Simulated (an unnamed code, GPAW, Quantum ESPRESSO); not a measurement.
# The (001) face of SrAlSi (slab Sr3Al4Si4): surface electronic structure, part 2 of 7

Wanted: the bands by layer, the work function or ionisation potential, and valence spectra of the (001) face of SrAlSi (slab Sr3Al4Si4).

unnamed code, Quantum ESPRESSO 7.5 and GPAW 26.7.0; DFT, LDA, plane-wave PAW, default files, scalar-relativistic (the session's first sound run).

So far, work function, upper face (eV): step 3 (relaxing the atoms) 4.77.

## (4) Bands by layer

The main run: bands along the zone's path, each state's share in the top and middle regions, the DOS and the planar potential.

Contents of input.yaml:

```yaml
crystal:
  lattice:
    - [4.2497802178, 0.0, 0.0]
    - [-2.1248901089, 3.6804176291, 0.0]
    - [0.0, 0.0, 28.33848827]
  atoms:
    - { symbol: Al, position: [0.3333333333, 0.6666666667, 0.7527481587] }
    - { symbol: Si, position: [0.6666666667, 0.3333333333, 0.7424647392] }
    - { symbol: Sr, position: [0.0, 0.0, 0.6682803203] }
    - { symbol: Al, position: [0.3333333333, 0.6666666667, 0.584328706] }
    - { symbol: Si, position: [0.6666666667, 0.3333333333, 0.584328706] }
    - { symbol: Sr, position: [0.0, 0.0, 0.5] }
    - { symbol: Al, position: [0.3333333333, 0.6666666667, 0.415671294] }
    - { symbol: Si, position: [0.6666666667, 0.3333333333, 0.415671294] }
    - { symbol: Sr, position: [0.0, 0.0, 0.3317196797] }
    - { symbol: Al, position: [0.3333333333, 0.6666666667, 0.2472518413] }
    - { symbol: Si, position: [0.6666666667, 0.3333333333, 0.2575352608] }
kpoints:
  mp_grid: { grid: [12, 12, 1] }
scf:
  occupations: { method: fermi_dirac, width: 0.05 }
  n_extra_bands: 15
hamiltonian:
  xc: lda
  pseudopotentials: { kind: paw }
output:
  forces: true
  write_potential: true
  volumetric_format: []
  efg: { contact_densities: true }
  dos:
    projected: true
    de: 0.05
    e_range: [-30, 12]
    method: { smearing: { sigma: 0.15, scheme: gaussian } }
  eigenstates:
    kpoints:
      - [0.33333333, 0.33333333, 0.0]
      - [0.3125, 0.3125, 0.0]
      - [0.29166667, 0.29166667, 0.0]
      - [0.27083333, 0.27083333, 0.0]
      - [0.25, 0.25, 0.0]
      - [0.22916667, 0.22916667, 0.0]
      # [... 30 more points ...]
      - [0.375, 0.25, 0.0]
      - [0.35416667, 0.29166667, 0.0]
    e_range: [-8.0, 4.0]
    unfold:
      supercell_matrix: [[1, 0, 0], [0, 1, 0], [0, 0, 1]]
      layers:
        axis: 3
        edges: [0.114933, 0.373695, 0.373795, 0.626204, 0.626304, 0.893898]
```

Command:

```console
> dft run input.yaml --threads 4 --pin off --max-ram 12288MiB --backend cpu --events-out ev --progress --plain --runs-dir out
```

Numbers of over 12 decimals in the logs are rounded to 6 here.

Output:

```text
[...]
Crystal: 11 atoms, lattice volume = 443.241 Å³
Basis set: ecut = 420 eV, 8633 PW (Γ)
Bands: 44, of which v1, the nominal top of the filled ones, is band 29 counted from 1 (28 counted from 0)
Symmetry: 12 space group operations
[...]
k-points: 19 of 144 (time reversal used)
[...]
SCF iter   1: F=—  HF=-14821.396329 eV  |F-HF|=—  |Δ(HF+E_count)|=         —  Δρ=4.27e-3  dr2=6.97e-1  ethr=1.77e-3  ⟨swp⟩=14.2  Hψ=6350  notcnv=0  defer=35
[...]
SCF iter   8: F=-14821.321728 eV  HF=-14821.321728 eV  |F-HF|=1.00e-8  |Δ(HF+E_count)|=   6.80e-8  Δρ=2.09e-6  dr2=2.59e-8  ethr=1.72e-10  ⟨swp⟩=27.5  Hψ=9429  notcnv=0
SCF 1 converged in 8 iterations: F = -14821.321728 eV  dr2 = 2.59e-8
[...]
SCF converged after 8 iterations
Free energy (F): -14821.321728 eV
[...]
Internal energy: -14821.291179 eV  (E = F + TS)
E sigma→0 (E₀):  -14821.306454 eV
Entropy (-TS):   -0.030548 eV (-2.777 meV/atom)
Fermi energy:    2.079167 eV
[...]
--- Forces (eV/Å), atoms counted from 1 ---
  atom   1  Al     0.00000000    -0.00000000     0.00509304
  atom   2  Si     0.00000000     0.00000000    -0.00602396
  atom   3  Sr     0.00000000     0.00000000     0.00185519
  atom   4  Al     0.00000000    -0.00000000    -0.11140574
  atom   5  Si    -0.00000000     0.00000000    -0.13831834
  atom   6  Sr     0.00000000     0.00000000     0.00000000
  atom   7  Al     0.00000000    -0.00000000     0.11140574
  atom   8  Si    -0.00000000     0.00000000     0.13831834
  atom   9  Sr     0.00000000     0.00000000    -0.00185519
  atom  10  Al     0.00000000    -0.00000000    -0.00509304
  atom  11  Si     0.00000000     0.00000000     0.00602396
  max |Σ_I F_I| component: 2.39e-16 eV/Å
[...]
atom   1  Al V_zz =    +4.799717   η = 0.0000   by run symmetry: allowed
            electrostatic potential = -1223.382239 V   contact ρ = 9987.215856 e/Å³
  atom   2  Si V_zz =    +0.723477   η = 0.0000   by run symmetry: allowed
            electrostatic potential = -1354.896629 V   contact ρ = 12693.243900 e/Å³
  atom   3  Sr V_zz =    +1.504248   η = 0.0000   by run symmetry: allowed
            electrostatic potential = -5502.567154 V   contact ρ = 399268.884401 e/Å³
  atom   4  Al V_zz =    +0.617508   η = 0.0000   by run symmetry: allowed
            electrostatic potential = -1223.496917 V   contact ρ = 9985.596229 e/Å³
  atom   5  Si V_zz =    +0.038392   η = 0.0000   by run symmetry: allowed
            electrostatic potential = -1354.200821 V   contact ρ = 12692.864905 e/Å³
  atom   6  Sr V_zz =    +1.548598   η = 0.0000   by run symmetry: allowed
            electrostatic potential = -5502.317224 V   contact ρ = 399267.680262 e/Å³
  atom   7  Al V_zz =    +0.617508   η = 0.0000   by run symmetry: allowed
            electrostatic potential = -1223.496917 V   contact ρ = 9985.596229 e/Å³
  atom   8  Si V_zz =    +0.038392   η = 0.0000   by run symmetry: allowed
            electrostatic potential = -1354.200821 V   contact ρ = 12692.864905 e/Å³
  atom   9  Sr V_zz =    +1.504248   η = 0.0000   by run symmetry: allowed
            electrostatic potential = -5502.567154 V   contact ρ = 399268.884401 e/Å³
  atom  10  Al V_zz =    +4.799717   η = 0.0000   by run symmetry: allowed
            electrostatic potential = -1223.382239 V   contact ρ = 9987.215856 e/Å³
  atom  11  Si V_zz =    +0.723477   η = 0.0000   by run symmetry: allowed
            electrostatic potential = -1354.896629 V   contact ρ = 12693.243900 e/Å³
--- Band table (eV; the first three rows and the last of 19) ---
  k-point 0: bands = [... 25 lower, 1.6352, 1.6455, 1.6455, 2.4720, 3.0640, 3.1331, 3.4889, 3.4889, ... 11 higher]
  k-point 1: bands = [... 25 lower, 1.1000, 1.5131, 1.5146, 2.5928, 3.2302, 3.4212, 3.7061, 3.7786, ... 11 higher]
  k-point 2: bands = [... 25 lower, 0.7612, 1.2496, 1.2501, 2.5484, 2.9569, 3.4094, 3.6441, 3.7756, ... 11 higher]
  k-point 18: bands = [... 25 lower, 0.8759, 1.4004, 1.7348, 1.8345, 1.8824, 2.7939, 2.8764, 4.5502, ... 11 higher]
```

It took 17 s on 4 threads of Intel Xeon 6975P-C (Granite Rapids), shared host; peak memory 1.2 GiB.

This step gave:

```
share of occupied states in no projected shell : 0.0198 of the occupied states in the window
DOS at the Fermi level                         : 3.806 states/eV/cell
```

A(k,E), total over k along the path and E. Zero: Fermi level.

Values in eV⁻¹, 12 rows by 16 columns, each cell a mean:
```
2.3 2.5 2.8 4.9 5.6 7.4 6.1 7.2 6.7 4.0 2.8 1.0 0.2 0.9 2.4 2.3
0.2 1.3 3.0 2.8 4.3 5.7 7.7 6.7 3.9 3.6 3.6 3.4 3.4 4.0 1.5 0.2
2.1 1.5 1.4 2.5 1.8 1.3 2.1 1.6 2.0 2.8 1.7 1.6 2.2 1.5 1.9 2.1
3.9 4.0 1.7 0.4 0.2 1.4 3.9 2.9 0.8 0.7 2.3 3.2 3.8 3.7 3.5 4.0
2.5 1.6 1.9 2.8 3.7 6.0 5.6 5.9 4.7 4.2 4.2 4.4 4.4 2.7 2.6 2.6
0.3 1.3 3.7 3.4 4.1 3.8 1.5 2.3 4.3 3.2 3.5 4.2 3.7 3.4 1.3 0.3
2.2 2.5 2.8 3.4 4.0 1.5 1.2 1.2 2.6 3.9 1.0 0.3 0.4 1.9 2.3 2.3
2.2 1.9 1.3 2.9 1.2 1.1 1.2 1.1 1.0 2.1 2.1 0.2 0.1 0.1 1.4 2.2
1.8 2.1 2.7 0.7 0.1 0.0 0.1 0.1 0.0 0.2 2.3 2.4 1.9 1.9 1.7 1.7
2.7 2.2 0.5 0.0 0.0 0.0 0.0 0.0 0.0 0.0 0.2 2.0 2.3 2.3 2.5 2.8
1.0 0.2 0.1 0.0 0.0 0.0 0.0 0.0 0.0 0.0 0.0 0.1 0.3 0.3 0.4 1.0
3.4 2.7 1.7 0.2 0.0 0.0 0.0 0.0 0.0 0.0 0.8 2.1 2.2 2.4 3.2 3.4
```
Columns: k along the path (Å⁻¹) from 0 to 2.33; rows upwards: E (eV) from -7.7 to 2.76.

A(k,E), top over k along the path and E. Zero: Fermi level.

Values in eV⁻¹, 12 rows by 16 columns, each cell a mean:
```
0.44 0.52 0.66 1.28 1.78 2.30 2.08 2.25 1.66 1.23 0.91 0.33 0.07 0.36 0.61 0.44
0.07 0.47 0.91 0.74 0.91 1.09 1.67 1.37 1.02 1.15 1.28 1.33 1.33 1.33 0.38 0.07
0.92 0.60 0.39 0.53 0.33 0.29 0.41 0.34 0.33 0.56 0.38 0.33 0.53 0.33 0.73 0.92
1.28 1.27 0.40 0.08 0.08 0.63 1.80 1.35 0.37 0.11 0.40 0.80 1.25 1.34 1.28 1.32
0.39 0.33 0.78 1.16 1.47 1.64 0.77 1.20 1.40 1.78 1.87 1.83 1.43 0.58 0.43 0.40
0.07 0.27 1.27 0.97 1.00 0.90 0.48 0.57 1.31 0.50 0.43 0.50 0.57 1.17 0.43 0.06
1.00 0.97 0.34 0.71 0.96 0.39 0.39 0.37 0.47 1.24 0.18 0.04 0.04 0.10 0.72 1.01
0.17 0.13 0.55 0.76 0.13 0.18 0.21 0.20 0.17 0.29 0.84 0.07 0.02 0.02 0.09 0.16
0.85 1.01 0.56 0.05 0.01 0.01 0.01 0.01 0.01 0.02 0.33 1.03 0.89 0.87 0.81 0.79
0.38 0.14 0.03 0.01 0.01 0.01 0.01 0.01 0.01 0.01 0.02 0.14 0.27 0.27 0.29 0.42
0.42 0.08 0.02 0.01 0.00 0.00 0.00 0.00 0.00 0.01 0.01 0.03 0.06 0.07 0.13 0.44
0.72 1.05 0.85 0.08 0.00 0.00 0.00 0.00 0.00 0.01 0.38 1.06 1.02 1.07 1.03 0.71
```
Columns: k along the path (Å⁻¹) from 0 to 2.33; rows upwards: E (eV) from -7.7 to 2.76.

A(k,E), middle over k along the path and E. Zero: Fermi level.

Values in eV⁻¹, 12 rows by 16 columns, each cell a mean:
```
1.4 1.5 1.4 2.3 2.0 2.8 1.9 2.7 3.3 1.5 1.0 0.4 0.1 0.2 1.2 1.4
0.1 0.4 1.2 1.3 2.5 3.6 4.3 4.0 1.8 1.3 1.0 0.7 0.7 1.3 0.8 0.1
0.2 0.3 0.6 1.4 1.1 0.7 1.3 0.9 1.4 1.7 0.9 0.9 1.2 0.9 0.5 0.2
1.3 1.4 0.9 0.2 0.1 0.1 0.3 0.2 0.1 0.4 1.5 1.6 1.3 1.0 0.9 1.3
1.7 0.9 0.4 0.5 0.7 2.7 4.0 3.5 1.9 0.6 0.5 0.7 1.6 1.5 1.7 1.8
0.2 0.7 1.2 1.4 2.1 2.0 0.5 1.2 1.7 2.2 2.6 3.2 2.6 1.1 0.4 0.2
0.2 0.6 2.1 1.9 2.1 0.8 0.4 0.4 1.7 1.4 0.6 0.2 0.4 1.7 0.9 0.2
1.8 1.6 0.3 1.4 1.0 0.7 0.8 0.7 0.7 1.5 0.4 0.0 0.0 0.1 1.2 1.8
0.1 0.1 1.6 0.6 0.0 0.0 0.0 0.0 0.0 0.2 1.6 0.3 0.1 0.1 0.1 0.1
1.9 1.9 0.4 0.0 0.0 0.0 0.0 0.0 0.0 0.0 0.1 1.7 1.8 1.7 1.9 1.9
0.1 0.1 0.0 0.0 0.0 0.0 0.0 0.0 0.0 0.0 0.0 0.1 0.2 0.2 0.1 0.1
1.9 0.6 0.0 0.0 0.0 0.0 0.0 0.0 0.0 0.0 0.0 0.0 0.2 0.3 1.2 1.9
```
Columns: k along the path (Å⁻¹) from 0 to 2.33; rows upwards: E (eV) from -7.7 to 2.76.

Peaks of A(k,E) at the labelled points: for each region the eleven nearest the zero at most, each over 6 % of that point's highest, and the highest may be left out; weight and spread sum the levels within three half widths or 0.3 eV, so near peaks share levels. Peaks of the spectral function, the first 40 of 92 rows:

| point | weight on | E (eV) | A (1/eV) | weight near the peak | rms spread of levels (eV) |
| --- | --- | --- | --- | --- | --- |
| K | total | -2.92 | 11.12 | 2 | 0.019 |
| K | total | -1.46 | 6.64 | 2 | 0.126 |
| K | total | -1.2 | 6.723 | 2 | 0.126 |
| K | total | -0.68 | 6.773 | 1 | 0 |
| K | total | -0.34 | 8.602 | 3 | 0.061 |
| K | total | -0.22 | 11.4 | 3 | 0.061 |
| K | total | 0.72 | 8.273 | 2 | 0.041 |
| K | total | 0.78 | 8.137 | 2 | 0.041 |
| K | total | 2.5 | 9.993 | 2 | 0.027 |
| K | top | -2.92 | 5.108 | 0.923 | 0.019 |
| K | top | -1.46 | 0.862 | 0.291 | 0.125 |
| K | top | -1.2 | 1.114 | 0.291 | 0.125 |
| K | top | -0.68 | 0.977 | 0.134 | 0 |
| K | top | -0.22 | 4.981 | 1.116 | 0.052 |
| K | top | 0.72 | 3.804 | 0.92 | 0.041 |
| K | top | 0.78 | 3.721 | 0.92 | 0.041 |
| K | top | 2.52 | 1.959 | 0.378 | 0.027 |
| K | middle | -3.72 | 5.452 | 0.843 | 0 |
| K | middle | -2.92 | 0.908 | 0.153 | 0.018 |
| K | middle | -1.46 | 4.911 | 1.417 | 0.126 |
| K | middle | -1.2 | 4.489 | 1.417 | 0.126 |
| K | middle | -0.68 | 4.814 | 0.731 | 0 |
| K | middle | -0.34 | 4.145 | 0.766 | 0.053 |
| K | middle | 0.72 | 0.663 | 0.159 | 0.041 |
| K | middle | 0.8 | 0.695 | 0.159 | 0.041 |
| K | middle | 2.48 | 6.272 | 1.242 | 0.027 |
| Γ | total | -1.46 | 7.213 | 3 | 0.108 |
| Γ | total | -1.24 | 14.29 | 5 | 0.142 |
| Γ | total | -1.08 | 14.2 | 4 | 0.08 |
| Γ | total | -0.44 | 25.41 | 4 | 0.005 |
| Γ | total | 0.4 | 6.537 | 1 | 0 |
| Γ | total | 1 | 9.231 | 2 | 0.035 |
| Γ | total | 1.04 | 9.291 | 2 | 0.035 |
| Γ | total | 1.42 | 13.66 | 4 | 0.126 |
| Γ | total | 1.56 | 9.039 | 6 | 0.171 |
| Γ | total | 1.72 | 10.53 | 5 | 0.123 |
| Γ | total | 1.82 | 15.45 | 5 | 0.123 |
| Γ | top | -1.46 | 2.02 | 0.392 | 0.093 |
| Γ | top | -1.24 | 0.75 | 0.506 | 0.164 |
| Γ | top | -1.08 | 0.896 | 0.198 | 0.079 |

The DOS has structure finer than the step of the table below, so its rows give means over 1 eV, whole bins alone (the curve runs from -19.4 to 2.52 eV). Peaks (eV: height): total -17.2: 44.1, -8.0: 5.85, -1.6: 8.97, 1.8: 10.4; Si 3p -5.0: 2.10, -1.6: 5.63, 1.8: 1.87; Al 3p -2.5: 2.26, -1.6: 2.53, -0.9: 2.18, 1.7: 2.87; Si 3s -8.0: 3.12, -7.3: 2.13, 1.7: 0.884; Al 3s -8.3: 0.914, -5.7: 1.29, -5.0: 1.73, 1.8: 1.49.

* holds the states left over by the projection beside any projected weight of its own. Table of DOS by E, zero at the Fermi level; means over each step; 7 of 9 lines; values in states/eV/cell:

| E (eV) | total | Si 3p | Al 3p | Si 3s | Al 3s | Sr 4d* | Sr 5s |
| --- | --- | --- | --- | --- | --- | --- | --- |
| -18 | 1.07 | 0.00929 | 0.0156 | 0.00180 | 0.00327 | 0 | 0.00157 |
| -17 | 16.9 | 0.133 | 0.176 | 0.0212 | 0.0286 | 0 | 0.0225 |
| -16 | 0 | 0 | 0 | 0 | 0 | 0 | 0 |
| -15 | 0 | 0 | 0 | 0 | 0 | 0 | 0 |
| -14 | 0 | 0 | 0 | 0 | 0 | 0 | 0 |
| -13 | 0 | 0 | 0 | 0 | 0 | 0 | 0 |
| -12 | 0 | 0 | 0 | 0 | 0 | 0 | 0 |
| -11 | 0 | 0 | 0 | 0 | 0 | 0 | 0 |
| -10 | 0.0739 | 6.7e-4 | 0.00186 | 0.0324 | 0.0200 | 1.6e-4 | 0.0182 |
| -9 | 1.81 | 0.0608 | 0.190 | 0.857 | 0.457 | 0.00506 | 0.211 |
| -8 | 4.33 | 0.177 | 0.926 | 2.28 | 0.716 | 0.0195 | 0.146 |
| -7 | 1.78 | 0.0582 | 0.470 | 1.03 | 0.166 | 0.0124 | 0.0201 |
| -6 | 1.10 | 0.500 | 0.0841 | 0.0382 | 0.427 | 0.00795 | 0.0335 |
| -5 | 3.08 | 1.36 | 0.320 | 0.222 | 1.06 | 0.0283 | 0.0533 |
| -4 | 2.41 | 1.06 | 0.491 | 0.240 | 0.476 | 0.0307 | 0.0931 |
| -3 | 4.35 | 2.12 | 1.36 | 0.197 | 0.314 | 0.0746 | 0.243 |
| -2 | 7.00 | 4.04 | 2.15 | 0.110 | 0.177 | 0.207 | 0.232 |
| -1 | 5.99 | 3.43 | 1.94 | 0.0269 | 0.0554 | 0.339 | 0.151 |
| 0 | 3.77 | 1.19 | 1.40 | 0.112 | 0.162 | 0.758 | 0.117 |
| 1 | 4.38 | 0.829 | 1.51 | 0.285 | 0.432 | 1.11 | 0.198 |
| 2 | 7.26 | 1.25 | 2.01 | 0.563 | 0.904 | 2.11 | 0.409 |

Sums over each group's atoms; a table of it gives point samples, which can step over narrow peaks. Table of DOS of the group by E, zero at the Fermi level; 7 of 21 lines; values in states/eV:

| E (eV) | other layers: Si 3p | other layers: Al 3p | layer 3: Si 3p | layer 1: Si 3p | layer 3: Al 3p | other layers: Si 3s | layer 1: Al 3p |
| --- | --- | --- | --- | --- | --- | --- | --- |
| -18 | 3.1e-6 | 5.4e-6 | 3.1e-6 | 0 | 5.3e-6 | 0 | 0 |
| -17 | 0.0641 | 0.0752 | 0.0257 | 0.0383 | 0.0414 | 0.00884 | 0.0338 |
| -16 | 0 | 0 | 0 | 0 | 0 | 0 | 0 |
| -15 | 0 | 0 | 0 | 0 | 0 | 0 | 0 |
| -14 | 0 | 0 | 0 | 0 | 0 | 0 | 0 |
| -13 | 0 | 0 | 0 | 0 | 0 | 0 | 0 |
| -12 | 0 | 0 | 0 | 0 | 0 | 0 | 0 |
| -11 | 0 | 0 | 0 | 0 | 0 | 0 | 0 |
| -10 | 0 | 3.8e-6 | 0 | 0 | 3.3e-6 | 1.7e-4 | 0 |
| -9 | 0.0288 | 0.0857 | 0.0276 | 0.00114 | 0.0827 | 0.383 | 0.00303 |
| -8 | 0.107 | 0.583 | 0.0604 | 0.0465 | 0.433 | 1.37 | 0.150 |
| -7 | 0.0247 | 0.284 | 5.7e-4 | 0.0242 | 4.3e-4 | 0.604 | 0.284 |
| -6 | 0.120 | 0.0197 | 0.118 | 0.00229 | 0.0192 | 0.00574 | 4.8e-4 |
| -5 | 0.890 | 0.194 | 0.289 | 0.600 | 0.0914 | 0.124 | 0.103 |
| -4 | 0.456 | 0.200 | 0.235 | 0.222 | 0.133 | 0.111 | 0.0668 |
| -3 | 0.913 | 0.629 | 0.638 | 0.275 | 0.476 | 0.0700 | 0.154 |
| -2 | 1.86 | 1.01 | 1.15 | 0.712 | 0.602 | 0.0560 | 0.405 |
| -1 | 1.68 | 0.984 | 0.309 | 1.37 | 0.335 | 0.0179 | 0.649 |
| 0 | 0.470 | 0.808 | 0.305 | 0.164 | 0.533 | 0.0612 | 0.275 |
| 1 | 0.446 | 0.800 | 0.296 | 0.150 | 0.351 | 0.137 | 0.449 |
| 2 | 0.643 | 0.946 | 0.267 | 0.376 | 0.395 | 0.243 | 0.552 |

Simulated valence spectra by photon energy, shown to 13 eV, since a deeper line would dwarf them at some energies; the 100 % can be that line's tail at the edge; this run's widths, added to any smearing of the DOS itself: Gaussian 0.35 eV, Lorentzian 0.05 eV plus 0.05 an eV of depth. Intensity against binding energy, zero at the Fermi level; values in % of the maximum within 13 eV:

| binding energy (eV) | 21.2 eV | 60 eV | 1486.7 eV | 5950 eV |
| --- | --- | --- | --- | --- |
| -1.0 | 1.18 | 1.17 | 1.84 | 1.68 |
| -0.5 | 2.84 | 2.08 | 2.55 | 2.07 |
| 0.0 | 59.6 | 21.6 | 19.9 | 10.4 |
| 0.5 | 98.8 | 67.8 | 39.3 | 17.7 |
| 1.0 | 84.7 | 88.3 | 43.8 | 20.0 |
| 1.5 | 91.9 | 98.0 | 54.3 | 24.6 |
| 2.0 | 69.6 | 79.8 | 50.7 | 27.9 |
| 2.5 | 55.8 | 68.2 | 49.0 | 30.9 |
| 3.0 | 35.5 | 45.2 | 37.9 | 27.3 |
| 3.5 | 27.0 | 36.1 | 36.4 | 28.9 |
| 4.0 | 21.2 | 31.4 | 34.0 | 28.0 |
| 4.5 | 23.8 | 38.3 | 41.9 | 34.9 |
| 5.0 | 28.1 | 44.8 | 50.8 | 42.4 |
| 5.5 | 19.0 | 24.2 | 37.9 | 32.7 |
| 6.0 | 9.07 | 12.1 | 21.3 | 19.3 |
| 6.5 | 5.40 | 10.7 | 18.9 | 18.4 |
| 7.0 | 14.3 | 32.7 | 52.5 | 51.3 |
| 7.5 | 22.0 | 47.0 | 83.0 | 81.9 |
| 8.0 | 25.1 | 47.4 | 99.7 | 99.7 |
| 8.5 | 18.8 | 34.3 | 78.9 | 80.4 |
| 9.0 | 10.5 | 17.4 | 48.4 | 50.8 |
| 9.5 | 4.92 | 8.23 | 26.4 | 28.4 |
| 10.0 | 1.85 | 3.68 | 13.7 | 14.9 |
| 10.5 | 0.973 | 2.40 | 10.9 | 12.0 |
| 11.0 | 0.643 | 1.99 | 10.8 | 12.0 |
| 11.5 | - | 1.86 | 11.7 | 13.0 |
| 12.0 | - | 1.90 | 13.3 | 14.9 |
| 12.5 | - | 2.06 | 15.8 | 17.7 |

Maxima picked by a test of local sharpness, so broad peaks and shoulders can be missing; peaks within 0.45 eV of a curve's cut are left out. Valence peaks, by row:

| photon energy (eV) | binding energy (eV) | height (% of the maximum within 13 eV) | main shell | its share (%) |
| --- | --- | --- | --- | --- |
| 21.2 | 7.95 | 25.27 | Si 3s | 48.99 |
| 21.2 | 4.85 | 29.46 | Si 3p | 43.47 |
| 21.2 | 1.6 | 93.43 | Sr 4d* | 43.21 |
| 21.2 | 0.35 | 100 | Sr 4d* | 73.01 |
| 60 | 17.2 | 145.9 | Sr 4p | 98 |
| 60 | 7.85 | 48.54 | Si 3s | 61.6 |
| 60 | 4.85 | 47.94 | Si 3p | 52.08 |
| 60 | 1.6 | 100 | Si 3p | 71.83 |
| 60 | 1 | 88.46 | Si 3p | 72.12 |
| 1487 | 17.25 | 1374 | Sr 4p | 99.83 |
| 1487 | 7.95 | 100 | Si 3s | 75.16 |
| 1487 | 4.9 | 52.58 | Al 3s | 51.72 |
| 1487 | 3.45 | 36.72 | Si 3p | 28.83 |
| 1487 | 2.5 | 49.16 | Si 3p | 45 |
| 1487 | 1.65 | 57.51 | Si 3p | 58.65 |
| 5950 | 17.25 | 1552 | Sr 4p | 99.88 |
| 5950 | 8 | 100 | Si 3s | 76.28 |
| 5950 | 4.9 | 43.79 | Al 3s | 58.88 |
| 5950 | 3.5 | 28.99 | Si 3s | 31.79 |
| 5950 | 2.65 | 31.76 | Si 3s | 23.88 |
| 5950 | 1.8 | 28.58 | Si 3p | 33.87 |
| 5950 | 0.95 | 20.14 | Si 3p | 36.62 |

The planar mean, electrostatic potential oscillates, so the rows of the table below give means over windows of 2.36 Å about each position, cut where the curve ends. Its maxima inside the range that stand out by 2 % of the span (Å: eV): 8.3: -0.433, 10.6: 0.0281, 13.0: 0.124, 15.3: 0.124, 17.7: 0.0281, 20.1: -0.433. Its minima: 7.2: -9.24, 9.4: -13.5, 11.8: -9.91, 14.2: -13.7, 16.5: -9.91, 18.9: -13.5, 21.1: -9.24.

From the Fermi level. Planar mean, electrostatic potential against z; means over each step:

| z (Å) | planar mean, electrostatic potential (eV) |
| --- | --- |
| 1.18 | 4.77 |
| 3.54 | 4.75 |
| 5.90 | 0.715 |
| 8.26 | -5.91 |
| 10.62 | -5.19 |
| 12.98 | -5.21 |
| 15.34 | -5.23 |
| 17.70 | -5.16 |
| 20.06 | -5.94 |
| 22.42 | 0.611 |
| 24.78 | 4.75 |
| 27.14 | 4.77 |

[end of part 2 of 7]

[Logs are printed without paths, hosts, clocks, repeated set-up lines and the standing remarks that a program may print on its own settings, such as how far it seeks lower states.]

[Hosts, paths, dates, database ids (printed as entryN), source tags and the programs' standing remarks are cut or masked in the printed files.]

[Maps of the electrostatic potential energy from the unnamed code leave out the sawtooth potential of an applied field or a dipole correction, so their vacuum need not be flat; work functions include it.]
